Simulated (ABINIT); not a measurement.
# A GW run on TaAgO3 (Pm-3m) in ABINIT, with inputs changed, part 2 of 3

A base run on TaAgO3 (Pm-3m), then changed inputs.

ABINIT 10.8.3.22 (patched build); PBEsol and many-body steps on it, plane waves. Known limits of the many-body steps: not at the basis limit; d shell near the gap, gap tends to lie low; no spin-orbit coupling; coarse k mesh.

So far. Step 4 (Broadening of the poles): Against G0W0 in ABINIT (2×2×2 mesh, 46 bands, screening to 87.1 eV, Godby-Needs plasmon pole), the gap moves by −0.001 eV. Step 5 (No symmetry in the self-energy): Against G0W0 in ABINIT (2×2×2 mesh, 46 bands, screening to 87.1 eV, Godby-Needs plasmon pole), the gap moves by +0.000 eV.

## 6. Fewer bands in the self-energy

Level of this step: G0W0 on PBEsol, plane waves, norm-conserving pseudopotentials (ABINIT).

The input, run.abi:

```
acell 3*1.0 Angstrom
rprim 
  3.999370000000 0.000000000000 0.000000000000
  0.000000000000 3.999370000000 0.000000000000
  0.000000000000 0.000000000000 3.999370000000
ntypat 3
znucl 73 47 8
natom 5
typat 1 2 3 3 3
xred 
  0.000000000000 0.000000000000 0.000000000000
  0.500000000000 0.500000000000 0.500000000000
  0.000000000000 0.000000000000 0.500000000000
  0.000000000000 0.500000000000 0.000000000000
  0.500000000000 0.000000000000 0.000000000000
pp_dirpath "pseudos"
pseudos "Ta.upf, Ag.upf, O.upf"
ecut 37
ngkpt 2 2 2
nshiftk 1
shiftk 0 0 0
kptopt 1
chksymbreak 0
istwfk *1
occopt 1
irdwfk 1
optdriver 4
nband 31
gwcalctyp 0
ecutsigx 37
symsigma 1
nkptgw 3
kptgw 
  0.5000000000 0.5000000000 0.0000000000
  0.0000000000 0.0000000000 0.0000000000
  0.5000000000 0.0000000000 0.0000000000
bdgw 
  23 27
  23 29
  24 28
ecuteps 3.2
irdscr 1
ppmodel 1
indata_prefix "in"
outdata_prefix "out"
tmpdata_prefix "tmp"
```

Started as:

```sh
$ abinit run.abi > log
```

The log of the run:

```text
.Version 10.8.3.22 of ABINIT. v10.8.2 released Aug 2026.

 Symmetries : space group Pm -3 m (#221); Bravais cP (primitive cubic)
[... echo of the input left out ...]
== DATASET  1 ==================================================================
-   mpi_nproc: 1, omp_nthreads: -1 (-1 if OMP is not activated)

--- !DatasetInfo
iteration_state: {dtset: 1, }
dimensions: {natom: 5, nkpt: 4, mband: 31, nsppol: 1, nspinor: 1, nspden: 1, mpw: 4697, }
cutoff_energies: {ecut:  37.0, pawecutdg:  -1.0, }
electrons: {nelect:   5.00000000E+01, charge:   0.00000000E+00, occopt:   1.00000000E+00, tsmear:   1.00000000E-02, }

 SIGMA: Calculation of the GW corrections

 Based on a program developped by R.W. Godby, V. Olevano, G. Onida, and L. Reining.
 Incorporated in ABINIT by V. Olevano, G.-M. Rignanese, and M. Torrent.
.Using double precision arithmetic ; gwpc =  8

[... cell and pseudopotentials left out ...]
--------------------------------------------------------------------------------

 ==== K-mesh for the wavefunctions ====
 Number of points in the irreducible wedge :     4
[... list of points left out ...]
 Together with 48 symmetry operations and time-reversal symmetry
 yields     8 points in the full Brillouin Zone.

 ==== Q-mesh for screening function ====
 Number of points in the irreducible wedge :     4
[... list of points left out ...]
 Together with 48 symmetry operations and time-reversal symmetry
 yields     8 points in the full Brillouin Zone.

 vcoul_init : cutoff-mode = AUXILIARY_FUNCTION
 q-points for optical limit:   1
     1)      0.000010    0.000020    0.000030
 setmesh: FFT mesh size selected  =    45x   45x   45
          total number of points  =        91125

 Number of electrons calculated from density =   50.0000; Expected =   50.0000
[...]
number of plane-waves for wavefunctions          4697
 number of bands                                    46
 number of q-points in IBZ                           4
 number of frequencies                               2
 number of real frequencies                          1
 number of imag frequencies                          1

 matrix elements of self-energy operator (all in [eV])

 Perturbative Calculation

--- !SelfEnergy_ee
iteration_state: {dtset: 1, }
kpoint     : [   0.500,    0.500,    0.000, ]
spin       : 1
KS_gap     :    4.691
QP_gap     :    6.602
Delta_QP_KS:    1.910
data: !SigmaeeData |
     Band     E0 <VxcDFT>   SigX SigC(E0)      Z dSigC/dE  Sig(E)    E-E0       E
       23   5.502 -23.721 -29.563   5.803   0.786  -0.272 -23.752  -0.031   5.471
       24   5.502 -23.721 -29.563   5.803   0.786  -0.272 -23.752  -0.031   5.471
       25   6.058 -21.399 -26.342   5.820   0.772  -0.295 -20.722   0.678   6.735
[...]
--- !SelfEnergy_ee
iteration_state: {dtset: 1, }
kpoint     : [   0.000,    0.000,    0.000, ]
spin       : 1
KS_gap     :    2.709
QP_gap     :    3.881
Delta_QP_KS:    1.172
data: !SigmaeeData |
     Band     E0 <VxcDFT>   SigX SigC(E0)      Z dSigC/dE  Sig(E)    E-E0       E
[...]
--- !SelfEnergy_ee
iteration_state: {dtset: 1, }
kpoint     : [   0.500,    0.000,    0.000, ]
spin       : 1
KS_gap     :    2.171
QP_gap     :    4.326
Delta_QP_KS:    2.155
data: !SigmaeeData |
     Band     E0 <VxcDFT>   SigX SigC(E0)      Z dSigC/dE  Sig(E)    E-E0       E
[...]
27  10.688 -17.776 -11.640  -2.933   0.804  -0.244 -15.201   2.576  13.263
       28  10.688 -17.776 -11.640  -2.933   0.804  -0.244 -15.201   2.576  13.263

== END DATASET(S) ==============================================================
================================================================================

 -outvars: echo values of variables after computation  --------
           etotal      0.0000000000E+00
            nband          31
             nkpt           4
          spgroup         221
 [... the other variables as echoed above ...]

 Calculation completed.
```

Elapsed: 8.3 s, on 1 MPI rank of Arm Neoverse V1, shared host; peak memory 0.27 GiB.

Numbers from this step:

| Property | Result |
| --- | --- |
| G0W0 gap on the points computed | 2.997 eV |
| starting gap on the mesh | 1.588 eV |
| k of the valence top | 0.5, 0.5, 0 |
| k of the conduction bottom | 0, 0, 0 |
| Z at the valence top | 0.772 |
| Z at the conduction bottom | 0.85 |
| least direct G0W0 gap on the computed points | 3.880 eV |

## 7. Exchange cutoff

Edit run.abi of step 6 so:

```diff
@@ -27,5 +27,5 @@
 optdriver 4
-nband 31
+nband 46
 gwcalctyp 0
-ecutsigx 37
+ecutsigx 74
 symsigma 1
```

Started as:

```sh
$ abinit run.abi > log
```

The log of the run:

```text
.Version 10.8.3.22 of ABINIT. v10.8.2 released Aug 2026.

 Symmetries : space group Pm -3 m (#221); Bravais cP (primitive cubic)
[... echo of the input left out ...]
== DATASET  1 ==================================================================
-   mpi_nproc: 1, omp_nthreads: -1 (-1 if OMP is not activated)

--- !DatasetInfo
iteration_state: {dtset: 1, }
dimensions: {natom: 5, nkpt: 4, mband: 46, nsppol: 1, nspinor: 1, nspden: 1, mpw: 4697, }
cutoff_energies: {ecut:  37.0, pawecutdg:  -1.0, }
electrons: {nelect:   5.00000000E+01, charge:   0.00000000E+00, occopt:   1.00000000E+00, tsmear:   1.00000000E-02, }

 SIGMA: Calculation of the GW corrections

 Based on a program developped by R.W. Godby, V. Olevano, G. Onida, and L. Reining.
 Incorporated in ABINIT by V. Olevano, G.-M. Rignanese, and M. Torrent.
.Using double precision arithmetic ; gwpc =  8

[... cell and pseudopotentials left out ...]
--------------------------------------------------------------------------------

 ==== K-mesh for the wavefunctions ====
 Number of points in the irreducible wedge :     4
[... list of points left out ...]
 Together with 48 symmetry operations and time-reversal symmetry
 yields     8 points in the full Brillouin Zone.

 ==== Q-mesh for screening function ====
 Number of points in the irreducible wedge :     4
[... list of points left out ...]
 Together with 48 symmetry operations and time-reversal symmetry
 yields     8 points in the full Brillouin Zone.

 vcoul_init : cutoff-mode = AUXILIARY_FUNCTION
 q-points for optical limit:   1
     1)      0.000010    0.000020    0.000030
 setmesh: FFT mesh size selected  =    50x   50x   50
          total number of points  =       125000

 Number of electrons calculated from density =   50.0000; Expected =   50.0000
[...]
number of plane-waves for wavefunctions          4697
 number of bands                                    46
 number of q-points in IBZ                           4
 number of frequencies                               2
 number of real frequencies                          1
 number of imag frequencies                          1

 matrix elements of self-energy operator (all in [eV])

 Perturbative Calculation

--- !SelfEnergy_ee
iteration_state: {dtset: 1, }
kpoint     : [   0.500,    0.500,    0.000, ]
spin       : 1
KS_gap     :    4.691
QP_gap     :    6.482
Delta_QP_KS:    1.790
data: !SigmaeeData |
     Band     E0 <VxcDFT>   SigX SigC(E0)      Z dSigC/dE  Sig(E)    E-E0       E
       23   5.502 -23.721 -29.573   5.518   0.782  -0.279 -23.982  -0.261   5.240
       24   5.502 -23.721 -29.573   5.518   0.782  -0.279 -23.982  -0.261   5.240
       25   6.058 -21.399 -26.347   5.438   0.766  -0.305 -21.023   0.376   6.434
[...]
--- !SelfEnergy_ee
iteration_state: {dtset: 1, }
kpoint     : [   0.000,    0.000,    0.000, ]
spin       : 1
KS_gap     :    2.709
QP_gap     :    3.703
Delta_QP_KS:    0.995
data: !SigmaeeData |
     Band     E0 <VxcDFT>   SigX SigC(E0)      Z dSigC/dE  Sig(E)    E-E0       E
[...]
--- !SelfEnergy_ee
iteration_state: {dtset: 1, }
kpoint     : [   0.500,    0.000,    0.000, ]
spin       : 1
KS_gap     :    2.171
QP_gap     :    4.137
Delta_QP_KS:    1.965
data: !SigmaeeData |
     Band     E0 <VxcDFT>   SigX SigC(E0)      Z dSigC/dE  Sig(E)    E-E0       E
[...]
27  10.688 -17.776 -11.641  -3.437   0.795  -0.258 -15.631   2.145  12.833
       28  10.688 -17.776 -11.641  -3.437   0.795  -0.258 -15.631   2.145  12.833

== END DATASET(S) ==============================================================
================================================================================

 -outvars: echo values of variables after computation  --------
           etotal      0.0000000000E+00
            nband          46
             nkpt           4
          spgroup         221
 [... the other variables as echoed above ...]

 Calculation completed.
```

The job ended after 12 s (1 MPI rank; peak memory 0.38 GiB).

Numbers from this step:

| Item | Value |
| --- | --- |
| G0W0 gap on the points computed | 2.592 eV |
| starting gap on the mesh | 1.588 eV |
| k of the valence top | 0.5, 0.5, 0 |
| k of the conduction bottom | 0, 0, 0 |
| Z at the valence top | 0.766 |
| Z at the conduction bottom | 0.832 |
| least direct G0W0 gap on the computed points | 3.703 eV |

## 8. Smaller part of the screening matrix

Edit run.abi of step 7 so:

```diff
@@ -29,3 +29,3 @@
 gwcalctyp 0
-ecutsigx 74
+ecutsigx 37
 symsigma 1
@@ -40,3 +40,3 @@
   24 28
-ecuteps 3.2
+ecuteps 0.8
 irdscr 1
```

Started as:

```sh
$ abinit run.abi > log
```

The log of the run:

```text
.Version 10.8.3.22 of ABINIT. v10.8.2 released Aug 2026.

 Symmetries : space group Pm -3 m (#221); Bravais cP (primitive cubic)
[... echo of the input left out ...]
== DATASET  1 ==================================================================
-   mpi_nproc: 1, omp_nthreads: -1 (-1 if OMP is not activated)

--- !DatasetInfo
iteration_state: {dtset: 1, }
dimensions: {natom: 5, nkpt: 4, mband: 46, nsppol: 1, nspinor: 1, nspden: 1, mpw: 4697, }
cutoff_energies: {ecut:  37.0, pawecutdg:  -1.0, }
electrons: {nelect:   5.00000000E+01, charge:   0.00000000E+00, occopt:   1.00000000E+00, tsmear:   1.00000000E-02, }

 SIGMA: Calculation of the GW corrections

 Based on a program developped by R.W. Godby, V. Olevano, G. Onida, and L. Reining.
 Incorporated in ABINIT by V. Olevano, G.-M. Rignanese, and M. Torrent.
.Using double precision arithmetic ; gwpc =  8

[... cell and pseudopotentials left out ...]
--------------------------------------------------------------------------------

 ==== K-mesh for the wavefunctions ====
 Number of points in the irreducible wedge :     4
[... list of points left out ...]
 Together with 48 symmetry operations and time-reversal symmetry
 yields     8 points in the full Brillouin Zone.

 ==== Q-mesh for screening function ====
 Number of points in the irreducible wedge :     4
[... list of points left out ...]
 Together with 48 symmetry operations and time-reversal symmetry
 yields     8 points in the full Brillouin Zone.

 vcoul_init : cutoff-mode = AUXILIARY_FUNCTION
 q-points for optical limit:   1
     1)      0.000010    0.000020    0.000030
 setmesh: FFT mesh size selected  =    45x   45x   45
          total number of points  =        91125

 Number of electrons calculated from density =   50.0000; Expected =   50.0000
[...]
number of plane-waves for wavefunctions          4697
 number of bands                                    46
 number of q-points in IBZ                           4
 number of frequencies                               2
 number of real frequencies                          1
 number of imag frequencies                          1

 matrix elements of self-energy operator (all in [eV])

 Perturbative Calculation

--- !SelfEnergy_ee
iteration_state: {dtset: 1, }
kpoint     : [   0.500,    0.500,    0.000, ]
spin       : 1
KS_gap     :    4.691
QP_gap     :    7.319
Delta_QP_KS:    2.628
data: !SigmaeeData |
     Band     E0 <VxcDFT>   SigX SigC(E0)      Z dSigC/dE  Sig(E)    E-E0       E
       23   5.502 -23.721 -29.563   4.499   0.816  -0.226 -24.817  -1.095   4.406
       24   5.502 -23.721 -29.563   4.499   0.816  -0.226 -24.817  -1.095   4.406
       25   6.058 -21.399 -26.342   4.242   0.816  -0.225 -21.971  -0.571   5.486
[...]
--- !SelfEnergy_ee
iteration_state: {dtset: 1, }
kpoint     : [   0.000,    0.000,    0.000, ]
spin       : 1
KS_gap     :    2.709
QP_gap     :    4.504
Delta_QP_KS:    1.795
data: !SigmaeeData |
     Band     E0 <VxcDFT>   SigX SigC(E0)      Z dSigC/dE  Sig(E)    E-E0       E
[...]
--- !SelfEnergy_ee
iteration_state: {dtset: 1, }
kpoint     : [   0.500,    0.000,    0.000, ]
spin       : 1
KS_gap     :    2.171
QP_gap     :    5.123
Delta_QP_KS:    2.952
data: !SigmaeeData |
     Band     E0 <VxcDFT>   SigX SigC(E0)      Z dSigC/dE  Sig(E)    E-E0       E
[...]
27  10.688 -17.776 -11.640  -3.680   0.820  -0.220 -15.763   2.014  12.701
       28  10.688 -17.776 -11.640  -3.680   0.820  -0.220 -15.763   2.014  12.701

== END DATASET(S) ==============================================================
================================================================================

 -outvars: echo values of variables after computation  --------
           etotal      0.0000000000E+00
            nband          46
             nkpt           4
          spgroup         221
 [... the other variables as echoed above ...]

 Calculation completed.
```

Run time: 6.8 s. Hardware: 1 MPI rank; peak memory 0.27 GiB.

This step gave:

```yaml
g0w0_gap_on_the_points_computed: 3.398 eV
starting_gap_on_the_mesh: 1.588 eV
k_of_the_valence_top: 0.5, 0.5, 0
k_of_the_conduction_bottom: 0, 0, 0
z_at_the_valence_top: 0.816
z_at_the_conduction_bottom: 0.841
least_direct_g0w0_gap_on_the_computed_points: 4.505 eV
```

## 9. Another k mesh than the file's

Edit run.abi of step 8 so:

```diff
@@ -18,3 +18,3 @@
 ecut 37
-ngkpt 2 2 2
+ngkpt 3 3 3
 nshiftk 1
@@ -40,3 +40,3 @@
   24 28
-ecuteps 0.8
+ecuteps 3.2
 irdscr 1
```

Started as:

```sh
$ abinit run.abi > log
```

The log of the run:

```text
.Version 10.8.3.22 of ABINIT. v10.8.2 released Aug 2026.

 Symmetries : space group Pm -3 m (#221); Bravais cP (primitive cubic)
================================================================================
 Values of the parameters that define the memory need of the present run
     intxc =       0    ionmov =       0      iscf =       7    lmnmax =       8
     lnmax =       8     mgfft =      45  mpssoang =       4    mqgrid =    3001
     natom =       5  nloc_mem =       1    nspden =       1   nspinor =       1
    nsppol =       1      nsym =      48    n1xccc =    2501    ntypat =       3
    occopt =       1   xclevel =       2
-    mband =          46        mffmem =           1         mkmem =           4
       mpw =        4697          nfft =       91125          nkpt =           4
================================================================================
  Rough estimation (10% accuracy) of disk space for files :
================================================================================

--------------------------------------------------------------------------------
------------- Echo of variables that govern the present computation ------------
--------------------------------------------------------------------------------
 -outvars: echo values of preprocessed input variables --------
            acell      1.8897261259E+00  1.8897261259E+00  1.8897261259E+00 Bohr

             bdgw          23      27      23      29      24      28
      chksymbreak           0
             ecut      3.70000000E+01 Hartree
          ecuteps      3.20000000E+00 Hartree
         ecutsigx      3.70000000E+01 Hartree
          ecutwfn      3.70000000E+01 Hartree
-          fftalg         112
           irdscr           1
           irdwfk           1

[...]
.Using double precision arithmetic ; gwpc =  8

 Real(R)+Recip(G) space primitive vectors, cartesian coordinates (Bohr,Bohr^-1):
 R(1)=  7.5577140  0.0000000  0.0000000  G(1)=  0.1323151  0.0000000  0.0000000
 R(2)=  0.0000000  7.5577140  0.0000000  G(2)=  0.0000000  0.1323151  0.0000000
 R(3)=  0.0000000  0.0000000  7.5577140  G(3)=  0.0000000  0.0000000  0.1323151
 Unit cell volume ucvol=  4.3168937E+02 bohr^3
 Angles (23,13,12)=  9.00000000E+01  9.00000000E+01  9.00000000E+01 degrees

--- Pseudopotential description ------------------------------------------------
- Ta Generated using ONCVPSP code by D. R. Hamann
- 73.00000  13.00000  180301                  znucl, zion, pspdat
12 -116133 3 -1 1432                          pspcod,pspxc,lmax,lloc,mmax
     nproj     2     2     2     2
  pspatm : epsatm=   21.70780620
         --- l  ekb(1:nproj) -->
[...]
pspatm: atomic psp has been read  and splines computed

- Ag Generated using ONCVPSP code by D. R. Hamann
- 47.00000  19.00000  180301                  znucl, zion, pspdat
12 -116133 2 -1 1538                          pspcod,pspxc,lmax,lloc,mmax
     nproj     2     2     2     0
  pspatm : epsatm=   27.64581140
         --- l  ekb(1:nproj) -->
[...]
pspatm: atomic psp has been read  and splines computed

- O Generated using ONCVPSP code by D. R. Hamann
-  8.00000   6.00000  180301                  znucl, zion, pspdat
12 -116133 2 -1 936                           pspcod,pspxc,lmax,lloc,mmax
     nproj     2     2     1     0
  pspatm : epsatm=    6.22910120
         --- l  ekb(1:nproj) -->
             0    6.050032    0.820363
             1   -4.739617   -1.153841
             2   -1.335834
 pspatm: atomic psp has been read  and splines computed

   3.40204606E+03                                ecore*ucvol(ha*bohr**3)
--------------------------------------------------------------------------------

--- !ERROR
message: |
    hdr%kptrlatt_orig: [2, 0, 0, 0, 2, 0, 0, 0, 2]
    dtset%kptrlatt_orig: [3, 0, 0, 0, 3, 0, 0, 0, 3]

--- from the log ---
hdr%kptrlatt_orig: [2, 0, 0, 0, 2, 0, 0, 0, 2]
    dtset%kptrlatt_orig: [3, 0, 0, 0, 3, 0, 0, 0, 3]
```

Elapsed: 2.6 s, on 1 MPI rank; peak memory 0.05 GiB.

The run stopped with an error after 2.6 s.

The program's words: hdr%kptrlatt_orig: [2, 0, 0, 0, 2, 0, 0, 0, 2] dtset%kptrlatt_orig: [3, 0, 0, 0, 3, 0, 0, 0, 3]

The fault put into this input: another k mesh than the file's.

[end of part 2 of 3]

[Paths, hosts, dates, memory and timing lines, banners, echoed tables and standing remarks are left out of the program output.]

[Logs are printed without paths, hosts, clocks, repeated set-up lines and the standing remarks that a program may print on its own settings, such as how far it seeks lower states.]

[Runs of the session that timed out or met a known fault of the program may be left out.]

[Hosts, paths, dates, database ids (printed as entryN), source tags and the programs' standing remarks are cut or masked in the printed files.]

[G0W0 gaps are taken among the corrected bands and points alone; a level outside them can change the order at an edge.]

[Where the unnamed code stands beside ABINIT at settings called matched, ABINIT's density can come from a denser mesh and the files from another edition; pairs whose starting gaps differed by over 0.03 eV were left out, so agreement reads better than it is.]
